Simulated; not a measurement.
# PbSe (Clausthalite, Fm-3m): zone-centre modes against carrier density, part 2 of 2

Aim: how far do free carriers move the optical modes of PbSe (Clausthalite, Fm-3m)?

DFT LDA, scalar-relativistic, plane waves, PAW; PAW set soft_1.

So far. Step 3 (Tight relaxation): The forces vanish by symmetry and the pressure is 0.000 GPa, within the tolerances set. The cell now holds 27.57 Å³/atom. The relaxed cell has a = 6.042 Å (conventional setting).

## (4) Ground state of a member: no carriers

The cell of the neutral crystal is kept with no carriers. The bands are sampled on 30×30×30 points with Fermi-Dirac filling of 0.03 eV.

The input, input.yaml:

```yaml
crystal:
  lattice:
    - [0.0, 3.0209637511, 3.0209637511]
    - [3.0209637511, 0.0, 3.0209637511]
    - [3.0209637511, 3.0209637511, 0.0]
  atoms:
    - { symbol: Se, position: [0.5, 0.5, 0.5] }
    - { symbol: Pb, position: [0.0, 0.0, 0.0] }
kpoints:
  mp_grid: { grid: [30, 30, 30] }
hamiltonian:
  xc: lda
  pseudopotentials: { kind: paw, paw: { folder: soft_1 }, xc_functional: pbe }
scf:
  occupations: { method: fermi_dirac, width: 0.03 }
output:
  forces: true
  stress: true
  eigenvalues: true
```

Launch:

```
dft run input.yaml --threads 4 --pin off --max-ram 16384MiB --backend cpu --events-out ev --progress --plain --runs-dir out
```

Numbers of over 12 decimals in the logs are rounded to 6 here.

What it wrote:

```text
[...]
Crystal: 2 atoms, lattice volume = 55.140 Å³
Basis set: ecut = 420 eV, 1067 PW (Γ)
Bands: 19, of which v1, the nominal top of the filled ones, is band 15 counted from 1 (14 counted from 0)
Symmetry: 48 space group operations
[...]
k-points: 752 of 27000
[...]
SCF iter   1: F=—  HF=-16988.548528 eV  |F-HF|=—  |Δ(HF+E_count)|=         —  Δρ=2.02e-2  dr2=3.40e-1  ethr=3.10e-3  ⟨swp⟩=6.8  Hψ=72571  notcnv=0
[...]
SCF iter   6: F=-16988.451620 eV  HF=-16988.451620 eV  |F-HF|=3.41e-8  |Δ(HF+E_count)|=   5.20e-7  Δρ=2.03e-5  dr2=6.67e-8  ethr=3.33e-10  ⟨swp⟩=3.7  Hψ=71380  notcnv=0
SCF 1 converged in 6 iterations: F = -16988.451620 eV  dr2 = 6.67e-8
[...]
SCF converged after 6 iterations
Free energy (F): -16988.451620 eV
[...]
Internal energy: -16988.451603 eV  (E = F + TS)
E sigma→0 (E₀):  -16988.451612 eV
Entropy (-TS):   -0.000017 eV (-0.009 meV/atom)
Fermi energy:    9.294189 eV
[...]
--- Stress (GPa, compression-positive) ---
       -0.002643      -0.000000       0.000000
        0.000000      -0.002643      -0.000000
        0.000000       0.000000      -0.002643
  P = ⅓ Tr σ = -0.0026 GPa (-0.026 kbar)
--- Band table (eV; the first three rows and the last of 752) ---
  k-point 0: bands = [... 11 lower, 2.8684, 7.2207, 7.2207, 7.2207, 13.9442, 13.9442, 13.9442, 15.6829]
  k-point 1: bands = [... 11 lower, 2.8342, 7.2239, 7.2239, 7.2455, 13.8299, 13.8805, 13.8805, 15.6535]
  k-point 2: bands = [... 11 lower, 2.7349, 7.2335, 7.2335, 7.3168, 13.5360, 13.7056, 13.7056, 15.5822]
  k-point 751: bands = [... 11 lower, 0.9821, 4.6260, 4.8129, 8.3531, 11.0707, 14.0221, 14.2795, 16.7288]
```

It took 9.1 s on 4 threads of Arm Neoverse V1, shared host; peak memory 0.83 GiB.

Reading the cycles: dr2 is the Hartree energy of the density residual (eV), the measure of convergence; HF is the Harris–Foulkes estimate of the energy, which meets the free energy F at convergence.

The forces vanish by symmetry.

## (5) Modes of this member: no carriers

Phonons follow from the second derivative of the energy, found here by linear response.

The zone-centre modes follow for no carriers.

input.yaml, as its differences from that of step 4:

```diff
@@ -16,4 +16,4 @@
 output:
-  forces: true
-  stress: true
   eigenvalues: true
+phonons:
+  method: dfpt
```

What it wrote:

```text
[...]
Crystal: 2 atoms, lattice volume = 55.140 Å³
Basis set: ecut = 420 eV, 1067 PW (Γ), exchange–correlation on 60×60×60 points (8 copies of the dense FFT grid, shifted against one another)
Bands: 19, of which v1, the nominal top of the filled ones, is band 15 counted from 1 (14 counted from 0)
Symmetry: 48 space group operations
k-points: 1992 of 27000 (irreducible under 8 space group operations, time reversal used)
[...]
SCF iter   1: F=—  HF=-16988.548505 eV  |F-HF|=—  |Δ(HF+E_count)|=         —  Δρ=2.02e-2  dr2=3.40e-1  ethr=3.10e-3  ⟨swp⟩=6.8  Hψ=192295  notcnv=0
[...]
SCF iter   9: F=-16988.451621 eV  HF=-16988.451621 eV  |F-HF|=0.00e0  |Δ(HF+E_count)|=    0.00e0  Δρ=2.92e-8  dr2=1.88e-13  ethr=1.00e-12  ⟨swp⟩=5.3  Hψ=166263  notcnv=0
SCF 1 converged in 9 iterations: F = -16988.451621 eV  dr2 = 1.88e-13
[...]
DFPT response loops at Γ: preconditioner auto → Kerker (q_TF=auto, 2.465 Å⁻¹) (partly filled bands, converged f_vac=0.016); β = 1.00, the filter's whole step (`scf.mixing.beta` (0.50) is not read by the response loops under this deck's `scf.mixing.preconditioner`; to damp them name `kerker` or `kerker_dos`, under which they read `scf.mixing.beta`, and type it under 1.00, their step now; both keys bind the ground state too); Broyden in place of MSR1
SCF converged after 9 iterations
Free energy (F): -16988.451621 eV
[...]
Internal energy: -16988.451604 eV  (E = F + TS)
E sigma→0 (E₀):  -16988.451613 eV
Entropy (-TS):   -0.000017 eV (-0.009 meV/atom)
Fermi energy:    9.294154 eV
[...]
--- Band table (eV; the first three rows and the last of 1992) ---
  k-point 0: bands = [... 11 lower, 2.8684, 7.2207, 7.2207, 7.2207, 13.9441, 13.9441, 13.9441, 15.6829]
  k-point 1: bands = [... 11 lower, 2.8342, 7.2239, 7.2239, 7.2455, 13.8299, 13.8804, 13.8804, 15.6535]
  k-point 2: bands = [... 11 lower, 2.7348, 7.2335, 7.2335, 7.3168, 13.5359, 13.7056, 13.7056, 15.5821]
  k-point 1991: bands = [... 11 lower, 0.9820, 4.6259, 4.8129, 8.3531, 11.0706, 14.0220, 14.2794, 16.7287]
--- Phonons (Γ-DFPT): 2 representative perturbations + reference, on 1992 of 27000 k-points (Σ response iterations 7) ---
  k mesh reduced under 8 symmetry operations, with k and −k counted as one. Each operation leaves every solved perturbation unchanged. A smaller set is not used because it would not reduce the number of displacements times k-points to solve
  ASR residual: 3.324e-5 → 0.000e0 eV/Å²; symmetrization residual: 2.141e-5 eV/Å²
  ASR residual per site (eV/Å²): 3.32e-5 5.72e-6
  Γ frequencies (cm⁻¹): 0.00 0.00 0.00 54.79 54.79 54.79
  non-analytic LO–TO correction: not included (Born effective charges unavailable; polar crystals: no LO–TO splitting at Γ)
```

Wall time 2.5 min (4 threads); peak memory 5.3 GiB.

Numbers from this step:

```yaml
sum_rule_residual_before_enforcement: 3.32e-5 eV/Å²
point_group: m-3m
highest_optical_mode_at_the_zone_centre_no_lo_to_term: 54.79 cm⁻¹
lowest_optical_zone_centre_mode: 54.79 cm⁻¹
```

Without the LO-TO term. Patterns of degenerate modes are one choice out of their space. Modes at Γ, with each element's share of the kinetic energy:

```tsv
mode	frequency (cm⁻¹)	symmetry	Se %	Pb %
1	0.0	acoustic	28	72
2	0.0	acoustic	28	72
3	0.0	acoustic	28	72
4	54.8	T1u	72	28
5	54.8	T1u	72	28
6	54.8	T1u	72	28
```

Displacements in mode 4 (54.8 cm⁻¹), the largest set to 1:
```
Se1  0.00  0.00  1.00
Pb2  0.00  0.00 -0.38
```

The optical mode without the LO-TO term lies at 54.8 cm⁻¹.

## (6) Ground state of a member: 15 × 10²⁰ electrons per cm³

The cell of the neutral crystal is kept with 15 × 10²⁰ electrons per cm³, balanced by a uniform background. The bands are sampled on 30×30×30 points with Fermi-Dirac filling of 0.03 eV.

input.yaml, as its differences from that of step 5:

```diff
@@ -8,2 +8,3 @@
     - { symbol: Pb, position: [0.0, 0.0, 0.0] }
+total_charge: -0.08271
 kpoints:
@@ -16,4 +17,4 @@
 output:
+  forces: true
+  stress: true
   eigenvalues: true
-phonons:
-  method: dfpt
```

What it wrote:

```text
[...]
Crystal: 2 atoms, lattice volume = 55.140 Å³
Basis set: ecut = 420 eV, 1067 PW (Γ)
Bands: 20, of which v1, the nominal top of the filled ones, is band 15 counted from 1 (14 counted from 0)
Symmetry: 48 space group operations
[...]
k-points: 752 of 27000
[...]
k-point 0: bands = [... 11 lower, 2.8598, 7.2006, 7.2006, 7.2006, 13.9247, 13.9247, 13.9247, 15.6479, ... 1 higher]
  k-point 1: bands = [... 11 lower, 2.8255, 7.2038, 7.2038, 7.2255, 13.8096, 13.8608, 13.8608, 15.6177, ... 1 higher]
  k-point 2: bands = [... 11 lower, 2.7258, 7.2134, 7.2134, 7.2970, 13.5140, 13.6855, 13.6855, 15.5445, ... 1 higher]
  k-point 751: bands = [... 11 lower, 0.9719, 4.5995, 4.7869, 8.3348, 11.0486, 13.9914, 14.2509, 16.7016, ... 1 higher]
[key lines of the parts left out:]
SCF converged after 8 iterations
Free energy (F): -16987.641401 eV
Fermi energy:    9.984033 eV
P = ⅓ Tr σ = 0.0365 GPa (0.365 kbar)
```

Elapsed: 10 s, on 4 threads; peak memory 0.84 GiB.

The forces vanish by symmetry.

## (7) Zone-centre modes of the member: 15 × 10²⁰ electrons per cm³

The zone-centre modes follow for 15 × 10²⁰ electrons per cm³.

input.yaml, as its differences from that of step 6:

```diff
@@ -17,4 +17,4 @@
 output:
-  forces: true
-  stress: true
   eigenvalues: true
+phonons:
+  method: dfpt
```

What it wrote:

```text
[...]
Crystal: 2 atoms, lattice volume = 55.140 Å³
Basis set: ecut = 420 eV, 1067 PW (Γ), exchange–correlation on 60×60×60 points (8 copies of the dense FFT grid, shifted against one another)
Bands: 20, of which v1, the nominal top of the filled ones, is band 15 counted from 1 (14 counted from 0)
Symmetry: 48 space group operations
k-points: 1992 of 27000 (irreducible under 8 space group operations, time reversal used)
[...]
k-point 2: bands = [... 11 lower, 2.7259, 7.2134, 7.2134, 7.2970, 13.5140, 13.6855, 13.6855, 15.5446, ... 1 higher]
  k-point 1991: bands = [... 11 lower, 0.9720, 4.5995, 4.7869, 8.3348, 11.0486, 13.9915, 14.2510, 16.7017, ... 1 higher]
[...]
ASR residual: 1.068e-5 → 0.000e0 eV/Å²; symmetrization residual: 1.671e-5 eV/Å²
  ASR residual per site (eV/Å²): 2.17e-6 1.07e-5
  Γ frequencies (cm⁻¹): 0.00 0.00 0.00 67.85 67.85 67.85
[...]
[key lines of the parts left out:]
SCF converged after 11 iterations
Free energy (F): -16987.641402 eV
Fermi energy:    9.984065 eV
```

It took 2.6 min on 4 threads; peak memory 5.3 GiB.

This step gave:

| Quantity | Value |
| --- | --- |
| sum-rule residual before enforcement | 1.07e-5 eV/Å² |
| highest optical mode at the zone centre (no LO-TO term) | 67.85 cm⁻¹ |
| lowest optical zone-centre mode | 67.85 cm⁻¹ |

Without the LO-TO term. Patterns of degenerate modes are one choice out of their space. The modes at Γ (shares of kinetic energy by element, %):

```tsv
mode	frequency (cm⁻¹)	symmetry	Se %	Pb %
1	0.0	acoustic	28	72
2	0.0	acoustic	28	72
3	0.0	acoustic	28	72
4	67.8	T1u	72	28
5	67.8	T1u	72	28
6	67.8	T1u	72	28
```

The optical mode without the LO-TO term lies at 67.8 cm⁻¹.

For the highest optical mode at the zone centre (no LO-TO term), step 5 gave 54.8 cm⁻¹; this run, with carriers 15 × 10²⁰ cm⁻³, gives 67.8 cm⁻¹ (+24 %).

## (8) A check on a coarser mesh: 2 × 10²⁰ electrons per cm³

To see what the mesh is worth, the run for 2 × 10²⁰ electrons per cm³ is repeated on 24×24×24 points.

input.yaml, as its differences from that of step 7:

```diff
@@ -8,5 +8,5 @@
     - { symbol: Pb, position: [0.0, 0.0, 0.0] }
-total_charge: -0.08271
+total_charge: -0.011028
 kpoints:
-  mp_grid: { grid: [30, 30, 30] }
+  mp_grid: { grid: [24, 24, 24] }
 hamiltonian:
```

What it wrote:

```text
[...]
Crystal: 2 atoms, lattice volume = 55.140 Å³
Basis set: ecut = 420 eV, 1067 PW (Γ), exchange–correlation on 60×60×60 points (8 copies of the dense FFT grid, shifted against one another)
Bands: 20, of which v1, the nominal top of the filled ones, is band 15 counted from 1 (14 counted from 0)
Symmetry: 48 space group operations
k-points: 1063 of 13824 (irreducible under 8 space group operations, time reversal used)
[...]
k-point 2: bands = [... 11 lower, 2.6619, 7.2380, 7.2380, 7.3648, 13.3459, 13.5844, 13.5844, 15.5365, ... 1 higher]
  k-point 1062: bands = [... 11 lower, 0.9743, 4.7145, 4.7145, 8.4040, 11.0050, 14.1476, 14.1476, 16.9902, ... 1 higher]
[...]
ASR residual: 1.822e-5 → 0.000e0 eV/Å²; symmetrization residual: 1.902e-5 eV/Å²
  ASR residual per site (eV/Å²): 1.82e-5 1.48e-5
  Γ frequencies (cm⁻¹): 0.00 0.00 0.00 59.11 59.11 59.11
[...]
[key lines of the parts left out:]
SCF converged after 9 iterations
Free energy (F): -16988.346707 eV
Fermi energy:    9.622562 eV
```

Wall time 83 s (4 threads); peak memory 3 GiB.

This step gave:

```yaml
sum_rule_residual_before_enforcement: 1.82e-5 eV/Å²
highest_optical_mode_at_the_zone_centre_no_lo_to_term: 59.11 cm⁻¹
lowest_optical_zone_centre_mode: 59.11 cm⁻¹
```

The highest mode comes at 59.1 cm⁻¹, against 59.0 cm⁻¹ on 30×30×30 points.

## (9) A check on a coarser mesh: 10 × 10²⁰ electrons per cm³

To see what the mesh is worth, the run for 10 × 10²⁰ electrons per cm³ is repeated on 24×24×24 points.

input.yaml, as its differences from that of step 8:

```diff
@@ -8,3 +8,3 @@
     - { symbol: Pb, position: [0.0, 0.0, 0.0] }
-total_charge: -0.011028
+total_charge: -0.05514
 kpoints:
```

What it wrote:

```text
[...]
Crystal: 2 atoms, lattice volume = 55.140 Å³
Basis set: ecut = 420 eV, 1067 PW (Γ), exchange–correlation on 60×60×60 points (8 copies of the dense FFT grid, shifted against one another)
Bands: 20, of which v1, the nominal top of the filled ones, is band 15 counted from 1 (14 counted from 0)
Symmetry: 48 space group operations
k-points: 1063 of 13824 (irreducible under 8 space group operations, time reversal used)
[...]
k-point 2: bands = [... 11 lower, 2.6569, 7.2273, 7.2273, 7.3543, 13.3337, 13.5735, 13.5735, 15.5160, ... 1 higher]
  k-point 1062: bands = [... 11 lower, 0.9688, 4.7005, 4.7005, 8.3944, 10.9931, 14.1319, 14.1319, 16.9752, ... 1 higher]
[...]
ASR residual: 9.744e-6 → 0.000e0 eV/Å²; symmetrization residual: 1.971e-5 eV/Å²
  ASR residual per site (eV/Å²): 5.38e-6 9.74e-6
  Γ frequencies (cm⁻¹): 0.00 0.00 0.00 65.27 65.27 65.27
[...]
[key lines of the parts left out:]
SCF converged after 11 iterations
Free energy (F): -16987.915453 eV
Fermi energy:    9.896864 eV
```

Run time: 84 s. Hardware: 4 threads; peak memory 3 GiB.

Numbers from this step:

```yaml
sum_rule_residual_before_enforcement: 9.74e-6 eV/Å²
highest_optical_mode_at_the_zone_centre_no_lo_to_term: 65.27 cm⁻¹
lowest_optical_zone_centre_mode: 65.27 cm⁻¹
```

The highest mode comes at 65.3 cm⁻¹, against 65.2 cm⁻¹ on 30×30×30 points.

## (10) The series together

The members are set side by side, also those not shown above.

Electrons count positive and holes negative; without the LO-TO term; modes are tracked from the neutral crystal by their patterns, and those within 0.3 cm⁻¹ of each other stand once; the cell of the neutral crystal is kept and the atoms are relaxed where symmetry leaves them free; all runs use 30×30×30 k points and Fermi-Dirac smearing of 0.03 eV. Optical modes along the series:

```tsv
carriers (10²⁰ cm⁻³)	mode 4 T1u (cm⁻¹)
0	54.79
1	57.63
2	59
4	61.07
6	62.68
10	65.21
15	67.85
```

## (11) What came out

```yaml
members: 7
mode: mode 4 T1u
its_frequency_without_carriers: 54.79 cm⁻¹
its_frequency_at_15_x_1e20_cm_minus3: 67.85 cm⁻¹
```

What this shows: At 15 × 10²⁰ electrons per cm³ the optical mode has moved by +13.06 cm⁻¹ from 54.79 cm⁻¹. At 2 and 10 × 10²⁰ cm⁻³ the coarser mesh moves the optical modes by up to 0.11 cm⁻¹, a measure of the error left by the mesh there. The response is adiabatic: the carriers follow the ions at once. Where they cannot, as for a zone-centre mode faster than their scattering, measured shifts differ, and line shapes are not given here. The background stands for dopants without their size, scattering or local bonds, and the cell is that of the neutral crystal, although carriers also change the volume at rest, which would shift the modes as well. With a gap of only 0.06 eV at this level, the filling puts some electrons and holes into the neutral crystal too. In a polar crystal the carriers also screen the field of the longitudinal modes, often the largest effect; only modes without that field are treated here. These are harmonic frequencies of a static lattice, with warm electrons: anharmonic shifts, linewidths and thermal expansion are left out. Spin-orbit coupling is left out, which can matter for the heavy elements here. The PAW files were made for PBE; the program adapts parts of them to the functional of the run, but their partial waves stay those of PBE, an approximation that was not tested in this session. Only the zone centre was solved, so an instability at another wavevector cannot show here.

[Logs are printed without paths, hosts, clocks, repeated set-up lines and the standing remarks that a program may print on its own settings, such as how far it seeks lower states.]

[Hosts, paths, dates, database ids (printed as entryN), source tags and the programs' standing remarks are cut or masked in the printed files.]
